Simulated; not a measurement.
# λ, α²F and ρ(T) of TiTe2 (P-3m1), part 3 of 5

How good a conductor is TiTe2 (P-3m1) when only phonons scatter, and how much computing does the answer need?

DFT PBE, scalar-relativistic, plane waves, PAW; PAW set soft_1.

So far, coupling constant λ: step 6 (coupling and resistivity: q 2×2×1, k 6×6×3, scattering 8×8×8) 0.603. Also log mean phonon energy ħω_log (meV): step 6 12.9. The relaxed cell has a = 3.780, c = 6.773 Å (conventional setting).

**7. Electron–phonon run: q 3×3×1, k 6×6×3, scattering 12×12×8**

The next rung changes the q mesh, which sets the reach of the force constants and couplings; the scattering mesh, which samples the Fermi surface.

File input.yaml:

```yaml
crystal:
  lattice:
    - [3.7801021787, 0.0, 0.0]
    - [-1.8900510893, 3.2736645157, 0.0]
    - [0.0, 0.0, 6.7728417163]
  atoms:
    - { symbol: Ti, position: [0.0, 0.0, 0.0] }
    - { symbol: Te, position: [0.6666666667, 0.3333333333, 0.2541967521] }
    - { symbol: Te, position: [0.3333333333, 0.6666666667, 0.7458032479] }
kpoints:
  mp_grid: { grid: [6, 6, 3] }
hamiltonian:
  xc: pbe
  pseudopotentials: { kind: paw, paw: { folder: soft_1 } }
scf:
  occupations: { method: methfessel_paxton, width: 0.2 }
output:
  eigenvalues: true
phonons:
  method: dfpt
  qmesh: [3, 3, 1]
  temperatures: { t_max: 1000, t_step: 50 }
  qpath:
    path:
      - [[0.0, 0.0, 0.0], [0.5, 0.0, 0.0], [0.33333333, 0.33333333, 0.0], [0.0, 0.0, 0.0], [0.0, 0.0, 0.5], [0.5, 0.0, 0.5], [0.33333333, 0.33333333, 0.5], [0.0, 0.0, 0.5]]
      - [[0.5, 0.0, 0.5], [0.5, 0.0, 0.0]]
      - [[0.33333333, 0.33333333, 0.5], [0.33333333, 0.33333333, 0.0]]
    npoints: 10
  electrical_resistivity:
    mesh: [12, 12, 8]
    temperatures: [20.0, 50.0, 77.0, 100.0, 150.0, 200.0, 300.0, 400.0, 600.0, 800.0]
  superconductivity: { mesh: [12, 12, 8] }
```

Command:

```bash
> dft run input.yaml --threads 4 --pin off --max-ram 12288MiB --backend cpu --events-out ev --progress --plain --runs-dir out
```

Numbers of over 12 decimals in the logs are rounded to 6 here.

The program printed:

```text
[...]
Crystal: 3 atoms, lattice volume = 83.812 Å³
Basis set: ecut = 420 eV, 1619 PW (Γ), exchange–correlation on 54×54×96 points (8 copies of the dense FFT grid, shifted against one another)
Bands: 27, of which v1, the nominal top of the filled ones, is band 22 counted from 1 (21 counted from 0)
Symmetry: 12 space group operations
k-points: 17 of 108
[...]
SCF iter   1: F=—  HF=-16464.831375 eV  |F-HF|=—  |Δ(HF+E_count)|=         —  Δρ=1.35e-1  dr2=4.44e1  ethr=3.10e-3  ⟨swp⟩=5.8  Hψ=1935  notcnv=0
[...]
SCF iter  12: F=-16461.866593 eV  HF=-16461.866593 eV  |F-HF|=1.09e-11  |Δ(HF+E_count)|=    0.00e0  S|Δr|=    0.00e0  Δρ=4.18e-8  dr2=2.04e-12  ethr=1.00e-12  ⟨swp⟩=6.0  Hψ=1892  notcnv=0
SCF 1 converged in 12 iterations: F = -16461.866593 eV  dr2 = 2.04e-12
[...]
SCF iter   1: F=—  HF=-16464.831375 eV  |F-HF|=—  |Δ(HF+E_count)|=         —  Δρ=1.35e-1  dr2=4.44e1  ethr=3.10e-3  ⟨swp⟩=5.8  Hψ=1935  notcnv=0
[...]
SCF iter  12: F=-16461.866593 eV  HF=-16461.866593 eV  |F-HF|=3.64e-12  |Δ(HF+E_count)|=    0.00e0  S|Δr|=    0.00e0  Δρ=4.17e-8  dr2=2.03e-12  ethr=1.00e-12  ⟨swp⟩=2.6  Hψ=919  notcnv=0
SCF 2 converged in 12 iterations: F = -16461.866593 eV  dr2 = 2.03e-12
[...]
SCF converged after 12 iterations
[...]
Free energy (F): -16461.866593 eV
[...]
Internal energy: -16461.863067 eV  (E = F + TS)
E sigma→0 (E₀):  -16461.865712 eV
Entropy (-TS):   -0.003527 eV (-1.176 meV/atom)
Fermi energy:    9.541144 eV
[...]
--- Band table (eV; the first three rows and the last of 17) ---
  k-point 0: bands = [... 18 lower, 7.9901, 9.7467, 9.9144, 9.9896, 9.9896, 10.6582, 10.6582, 12.7166, ... 1 higher]
  k-point 1: bands = [... 18 lower, 8.0223, 8.0223, 9.9849, 9.9849, 10.4573, 10.5035, 10.5035, 12.9311, ... 1 higher]
  k-point 2: bands = [... 18 lower, 8.0198, 8.3751, 9.3489, 9.5608, 9.8486, 10.6286, 10.9115, 12.1863, ... 1 higher]
  k-point 16: bands = [... 18 lower, 5.7774, 6.7369, 7.7057, 7.7057, 10.5789, 10.6789, 10.6789, 12.2094, ... 1 higher]
[...]
ASR residual: 5.152e-5 → 0.000e0 eV/Å²; symmetrization residual: 2.946e-7 eV/Å²
  ASR residual per site (eV/Å²): 5.15e-5 1.79e-5 1.79e-5
  Γ frequencies (cm⁻¹): 0.00 0.00 0.00 94.20 94.20 134.88 170.06 170.06 263.45
--- Phonons (arbitrary-q DFPT): 3 irreducible q on the 3×3×1 mesh ---
[...]
q = [0.3333, 0.3333, 0.0000] (star 2, 4 solved perturbations in 162 linear systems a pass and spin channel, the states on 57 of 108 k-point pairs; hermiticity 3.78e-8, symmetrization 4.81e-9): 84.60 84.60 86.41 113.98 113.98 127.82 203.34 223.56 223.56
[...]
interpolated dispersion: 93 rows × 9 modes
[...]
--- Electrical resistivity: potentials and phonons of a 3×3×1 supercell ---
[...]
at the Fermi level of each mesh (of a tensor a third of its trace):
[...]
12×12×8                     0.7429              2.4661    0.3098    0.4404          14.096
          6×6×4                     0.7127              1.9401    0.2808    0.3858          14.649
  resistivity on the deck's mesh, µΩ·cm:
[...]
20.00     3.7181e-1              no     1.5597e-1     1.5597e-1     8.0348e-1       6.2402e-1         4.0824e-1
     50.00      7.6696e0              no      3.7627e0      3.7627e0      1.5483e1        9.7173e0          7.4752e0
     77.00      2.0157e1              no      1.0471e1      1.0471e1      3.9529e1        2.3084e1          1.9246e1
    100.00      3.1575e1              no      1.6723e1      1.6723e1      6.1280e1        3.4866e1          2.9947e1
    150.00      5.4321e1              no      2.9743e1      2.9743e1      1.0348e2        5.8093e1          5.1176e1
    200.00      7.3557e1              no      4.1777e1      4.1777e1      1.3712e2        7.7765e1          6.8991e1
    300.00      1.0484e2              no      6.3727e1      6.3727e1      1.8707e2        1.1041e2          9.7656e1
    400.00      1.3076e2              no      8.3720e1      8.3720e1      2.2483e2        1.3834e2          1.2119e2
    600.00      1.7410e2              no      1.1948e2      1.1948e2      2.8334e2        1.8719e2          1.6038e2
    800.00      2.1041e2              no      1.5109e2      1.5109e2      3.2903e2        2.3048e2          1.9320e2
[...]
vibrations of 9 cells: unjudged by the run; compare a larger repeat
[...]
--- Superconductivity: potentials and phonons of a 3×3×1 supercell ---
           mesh         λ    ħω_log (meV)  μ* declared at (meV)
        12×12×8    0.3098          14.096               16.616
          6×6×4    0.2808          14.649               16.898
  λ by the species' shares of the modes' patterns: Ti 0.1352, Te 0.1746
  with the Fermi level up to 33.0 meV (the hardest mode) off, states and modes as they are: density of states 0.6793 to 1.5558 /eV of one spin and cell, λ 0.2901 to 0.3881
[...]
0.08      0.237         0.240         0.216         0.216         0.385         0.385          0.385
      0.10      0.107         0.108    none_found    none_found         0.209         0.208          0.209
      0.12      0.039         0.039    none_found    none_found         0.102         0.100          0.101
      0.13      0.021         0.021    none_found    none_found    none_found    none_found     none_found
      0.14      0.010         0.010    none_found    none_found    none_found    none_found     none_found
      0.16      0.001         0.001    none_found    none_found    none_found    none_found     none_found
      0.20      0.000         0.000    none_found    none_found    none_found    none_found     none_found
  none_found: no transition down to 0.1 K
  isotope coefficients −∂ln Tc/∂ln M under μ* = 0.13, the force constants as they are, of the isotropic transitions restricted to the Fermi surface and over the full bandwidth: Ti - and -, Te - and -
  gaps at the Fermi level over the full bandwidth under μ* = 0.1, 0.052 K: 0.010 to 0.051 meV
  not converged in the mesh (λ): between neighbouring meshes, the two finest first, λ moves by 9.35 % and the anisotropic transition temperature over the full bandwidth at μ* = 0.13 by nothing (neither mesh has one); converged means that the two finest part by at most 2.00 % and 5.00 %
  vibrations of 9 cells: unjudged by the run; compare a larger repeat
[...]
```

Elapsed: 96 s, on 4 threads of Arm Neoverse V1, shared host; peak memory 0.96 GiB.

This step gave:

```
zero point energy                    : 0.07099 eV/cell
Debye temperature (second moment)    : 260 K
resistivity at 300 K                 : 104.8 μΩ cm, mean of the axes
coupling constant λ                  : 0.3098
density of states at the Fermi level : 0.7429 states/eV a spin and cell
log mean phonon energy ħω_log        : 14.1 meV
transport coupling constant λ_tr     : 0.4919, 0.4919, 0.3375 (xx, yy, zz)
Drude plasma energy                  : 2.895, 2.895, 1.22 eV (xx, yy, zz)
resistivity times mean free path     : 28.27, 28.27, 85.33 × 10⁻¹⁶ Ω m² (xx, yy, zz)
second-moment phonon energy ħω₂      : 16.62 meV
```

Solved on the 3×3×1 mesh alone; all other wavevectors are interpolated, and an axis with one point has no dispersion of its own. The phonon branches at the labelled points (cm⁻¹):

```csv
point,branch 1,branch 2,branch 3,branch 4,branch 5,branch 6,branch 7,branch 8,branch 9
Γ,0,0,0,94,94,135,170,170,264
halfway,45,49,71,94,112,122,138,201,238
M,83,85,90,103,117,122,136,196,250
halfway,83,84,90,108,110,130,175,200,244
K,85,85,86,114,114,128,203,224,224
halfway,47,57,82,100,112,120,147,208,230
Γ,0,0,0,94,94,135,170,170,264
halfway,33,33,46,86,86,124,171,171,265
A,59,59,68,68,77,105,172,172,266
halfway,63,73,81,82,100,109,141,201,240
L,84,85,100,108,113,122,122,199,250
halfway,80,89,99,108,108,121,175,202,244
H,83,83,102,114,116,116,205,223,223
halfway,66,79,84,86,103,110,150,207,232
A,59,59,68,68,77,105,172,172,266
jump to L,84,85,100,108,113,122,122,199,250
halfway,84,86,94,102,118,122,129,198,250
M,83,85,90,103,117,122,136,196,250
jump to H,83,83,102,114,116,116,205,223,223
halfway,84,84,92,115,115,122,204,224,224
K,85,85,86,114,114,128,203,224,224
```

The phonon branches as a text plot (rows in cm⁻¹):

```
    260 |**                  ********                  **
    249 |  **   ****        *        **  *****        *  ****
    238 |    ***    *      *           **     *      *
    227 |            **** *                    ******        ****
    216 |            *****                     *****
    205 |    ***   ****   *            **** *****   *        ****
    194 |   *   *** *      **         *    *  *  *   *   ****
    183 | **           *     *      **                **
    172 |*         *    *     ******         *    *     *
    161 | **             *   *      **             *  **
    150 |   *     *       ***         *     *       **
    138 |*      **             *       *                    *
    127 | ****************  *** *       ****             ***   **
    116 |    *****  ********     *     ** * ********     ********
    105 |  **   ****    ** **     *** ************ *** *******
     94 |************   * *******    ** *** **    ** **    ** **
     83 |    **************      * **  *************** **********
     72 |     **       *** *      *******         ** ****
     61 |   **           **       *****             *****
     50 |  *              * *    *
     39 |   *              * *  **
     28 | **                *   *
     17 |**                  **
      6 |*                    **
         Γ       M   K         Γ   A       L   H        A|L M|H K
```

The Eliashberg function α²F has structure finer than the step of the table below, so its rows give means over 1 meV, whole bins alone (the curve runs from 0.129 to 32.8 meV). Peaks (meV: height): α²F 10.4: 0.150, 13.8: 0.342, 15.3: 0.520, 17.6: 0.177, 21.8: 0.122, 24.8: 0.173, 29.2: 0.129; α²F tr 13.8: 0.447, 15.3: 0.923, 17.6: 0.268, 23.0: 0.252, 24.8: 0.250, 30.8: 0.182.

Eliashberg function α²F against phonon energy; means over each step:

```
phonon energy (meV)      α²F   α²F tr
                  1   8.1e-5   7.7e-5
                  2  0.00122  0.00106
                  3  0.00410  0.00417
                  4  0.00781  0.00992
                  5   0.0117   0.0165
                  6   0.0161   0.0228
                  7   0.0225   0.0308
                  8   0.0275   0.0368
                  9   0.0412   0.0519
                 10    0.104    0.125
                 11    0.120    0.152
                 12    0.107    0.138
                 13    0.107    0.139
                 14    0.198    0.261
                 15    0.245    0.417
                 16    0.145    0.238
                 17    0.153    0.233
                 18    0.165    0.248
                 19   0.0988    0.143
                 20   0.0596   0.0757
                 21   0.0380   0.0387
                 22    0.109    0.118
                 23    0.106    0.229
                 24   0.0748    0.164
                 25    0.136    0.192
                 26   0.0470   0.0596
                 27  0.00260  0.00280
                 28   0.0122   0.0126
                 29   0.0832    0.100
                 30   0.0964    0.128
                 31   0.0520   0.0841
                 32  0.00963   0.0127
```

Resistivity, by row:

```
T (K)  ρ_xx (μΩ cm)   ρ_yy    ρ_zz  ρ by Ziman's lowest order, mean  ρ by relaxation times, mean  within 2 % of the coarser mesh
   20         0.156  0.156  0.8035                            0.624                       0.4082                              no
   50         3.763  3.763   15.48                            9.717                        7.475                              no
   77         10.47  10.47   39.53                            23.08                        19.25                              no
  100         16.72  16.72   61.28                            34.87                        29.95                              no
  150         29.74  29.74   103.5                            58.09                        51.18                              no
  200         41.78  41.78   137.1                            77.76                        68.99                              no
  300         63.73  63.73   187.1                            110.4                        97.66                              no
  400         83.72  83.72   224.8                            138.3                        121.2                              no
  600         119.5  119.5   283.3                            187.2                        160.4                              no
  800         151.1  151.1     329                            230.5                        193.2                              no
```

Some points of the scattering mesh along the symmetry lines, up to three branches each (those of largest λ), at most 39 rows; the frequencies are those of the scattering step, which can differ from the solved and plainly interpolated ones; single rows converge slowly. Mode couplings:

| q1 | q2 | q3 | branch | ħω (meV) | λ_q | half width (meV) |
| --- | --- | --- | --- | --- | --- | --- |
| 0.3333 | 0.3333 | 0 | 1 | 10.49 | 0.0297 | 0.00764 |
| 0.3333 | 0.3333 | 0 | 2 | 10.49 | 0.0297 | 0.00764 |
| 0.3333 | 0.3333 | 0 | 6 | 15.85 | 0.026 | 0.0153 |
| 0 | 0 | 0.375 | 6 | 13.97 | 0.0423 | 0.0193 |
| 0 | 0 | 0.375 | 7 | 21.33 | 0.113 | 0.12 |
| 0 | 0 | 0.375 | 8 | 21.33 | 0.113 | 0.12 |
| 0.4167 | 0.1667 | 0.5 | 2 | 11.03 | 0.0212 | 0.00601 |
| 0.4167 | 0.1667 | 0.5 | 3 | 12.3 | 0.0185 | 0.00653 |
| 0.4167 | 0.1667 | 0.5 | 4 | 13.35 | 0.0276 | 0.0115 |
| 0.5 | 0 | 0.375 | 1 | 10.43 | 0.0539 | 0.0137 |
| 0.5 | 0 | 0.375 | 3 | 12.51 | 0.0465 | 0.017 |
| 0.5 | 0 | 0.375 | 6 | 15.14 | 0.814 | 0.435 |
| 0.3333 | 0.3333 | 0 | 1 | 10.49 | 0.0297 | 0.00764 |
| 0.3333 | 0.3333 | 0 | 2 | 10.49 | 0.0297 | 0.00764 |
| 0.3333 | 0.3333 | 0 | 6 | 15.85 | 0.026 | 0.0153 |

The Eliashberg function α²F has structure finer than the step of the table below, so its rows give means over 1 meV, whole bins alone (the curve runs from 0.129 to 32.8 meV). Peaks (meV: height): α²F 10.4: 0.150, 13.8: 0.342, 15.3: 0.520, 17.6: 0.177, 21.8: 0.122, 24.8: 0.173, 29.2: 0.129; Ti 15.3: 0.404, 18.2: 0.119, 21.8: 0.096, 24.8: 0.136, 29.2: 0.109; Te 10.4: 0.131, 13.8: 0.305, 15.3: 0.115.

Table of Eliashberg function α²F by phonon energy; means over each step:

| phonon energy (meV) | α²F | Ti | Te |
| --- | --- | --- | --- |
| 1 | 8.1e-5 | 4.2e-6 | 7.7e-5 |
| 2 | 0.00122 | 2.3e-4 | 0.00101 |
| 3 | 0.00410 | 6.7e-4 | 0.00341 |
| 4 | 0.00781 | 0.00137 | 0.00645 |
| 5 | 0.0117 | 0.00209 | 0.00959 |
| 6 | 0.0161 | 0.00299 | 0.0131 |
| 7 | 0.0225 | 0.00437 | 0.0181 |
| 8 | 0.0275 | 0.00542 | 0.0220 |
| 9 | 0.0412 | 0.00674 | 0.0345 |
| 10 | 0.104 | 0.0124 | 0.0914 |
| 11 | 0.120 | 0.0147 | 0.105 |
| 12 | 0.107 | 0.00748 | 0.0999 |
| 13 | 0.107 | 0.00487 | 0.102 |
| 14 | 0.198 | 0.0189 | 0.179 |
| 15 | 0.245 | 0.156 | 0.0888 |
| 16 | 0.145 | 0.0945 | 0.0505 |
| 17 | 0.153 | 0.106 | 0.0474 |
| 18 | 0.165 | 0.113 | 0.0519 |
| 19 | 0.0988 | 0.0700 | 0.0288 |
| 20 | 0.0596 | 0.0441 | 0.0156 |
| 21 | 0.0380 | 0.0295 | 0.00849 |
| 22 | 0.109 | 0.0852 | 0.0242 |
| 23 | 0.106 | 0.0814 | 0.0249 |
| 24 | 0.0748 | 0.0575 | 0.0172 |
| 25 | 0.136 | 0.108 | 0.0289 |
| 26 | 0.0470 | 0.0380 | 0.00900 |
| 27 | 0.00260 | 0.00214 | 4.5e-4 |
| 28 | 0.0122 | 0.0103 | 0.00185 |
| 29 | 0.0832 | 0.0706 | 0.0126 |
| 30 | 0.0964 | 0.0831 | 0.0133 |
| 31 | 0.0520 | 0.0452 | 0.00684 |
| 32 | 0.00963 | 0.00793 | 0.00169 |

λ by element:

| share in the modes' patterns | λ |
| --- | --- |
| Ti | 0.1352 |
| Te | 0.1746 |

λ by pair of elements:

```csv
motions of the sites of,λ
Ti-Ti,0.3395
Ti-Te,-0.2766
Te-Te,0.2469
```

Largest shares of lambda; single rows converge slowly. Strongest modes:

```csv
q1,q2,q3,star,branch,ħω (meV),λ_q,half width (meV)
0,-0.5,0.375,6,6,15.14,0.8135,0.4354
0,-0.5,0.25,6,6,15.11,0.7515,0.4005
0,-0.5,0.125,6,6,15.08,0.6661,0.3534
0,-0.5,-0.5,3,6,15.16,0.8365,0.4484
0,0.4167,0.25,6,6,15.2,0.4162,0.2243
0,0.4167,0.125,6,6,15.22,0.4111,0.2222
0,0.4167,0.375,6,7,15.26,0.4088,0.222
0,0.4167,-0.5,6,7,15.35,0.399,0.2194
```

300 K. Table of cumulative share of the conductivity by mean free path:

```
mean free path (nm)  along x  along z
               1.12  0.00282   0.0187
               1.26  0.00477   0.0199
               1.41  0.00497   0.0204
               1.58  0.00545   0.0218
               1.78  0.00636   0.0271
               2.00   0.0106   0.0714
               2.24   0.0182   0.0961
               2.51   0.0295    0.143
               2.82   0.0587    0.214
               3.16      0.1    0.235
               3.55    0.219    0.314
               3.98    0.364    0.397
               4.47    0.487    0.540
               5.01    0.552    0.608
               5.62    0.596    0.653
               6.31    0.686    0.734
               7.08    0.826    0.781
               7.94    0.927    0.806
               8.91    0.967    0.816
                 10    0.992    0.852
               11.2    0.999    0.902
```

Resistivity by mesh:

```
   mesh  T (K)  mean rho (μΩ cm)
12x12x8     20            0.3718
12x12x8    300             104.8
12x12x8    800             210.4
  6x6x4     20            0.3491
  6x6x4    300               142
  6x6x4    800             327.8
```

Rigid bands, phonons held. Table of density of states per spin and coupling constant by shift of the Fermi level:

```
shift of the Fermi level (eV)  N (states/eV a spin)      λ
                        -0.09                 0.557  0.268
                        -0.08                 0.558  0.267
                        -0.07                 0.567  0.268
                        -0.06                 0.588  0.272
                        -0.05                 0.624  0.280
                        -0.04                 0.661  0.287
                        -0.03                 0.686  0.291
                        -0.02                 0.950  0.322
                        -0.01                 0.697  0.295
                         0.00                 0.743  0.310
                         0.01                 0.761  0.316
                         0.02                 0.759  0.318
                         0.03                 0.742  0.319
                         0.04                 0.736  0.322
                         0.05                 0.740  0.327
                         0.06                 0.753  0.335
                         0.07                 0.775  0.345
                         0.08                 0.810  0.364
                         0.09                 0.850  0.383
```

Table of share of the Fermi-level states by lambda of a state:

```
lambda of a state  share of the Fermi-level states
            0.181                           4.0e-4
            0.199                           0.0066
            0.218                            0.380
            0.237                            0.129
            0.255                           1.0e-4
            0.274                           1.0e-4
            0.293                           0.0038
            0.311                           0.0135
            0.330                           0.0092
            0.348                            0.106
            0.367                           0.0904
            0.386                           0.0569
            0.404                           0.0307
            0.423                           0.0507
            0.441                           0.0332
            0.460                           0.0017
            0.479                           0.0181
            0.497                           0.0174
            0.516                           0.0332
            0.535                           0.0157
            0.553                            0.002
            0.572                           7.0e-4
            0.590                                0
            0.609                                0
```

[end of part 3 of 5]

[Logs are printed without paths, hosts, clocks, repeated set-up lines and the standing remarks that a program may print on its own settings, such as how far it seeks lower states.]

[Hosts, paths, dates, database ids (printed as entryN), source tags and the programs' standing remarks are cut or masked in the printed files.]
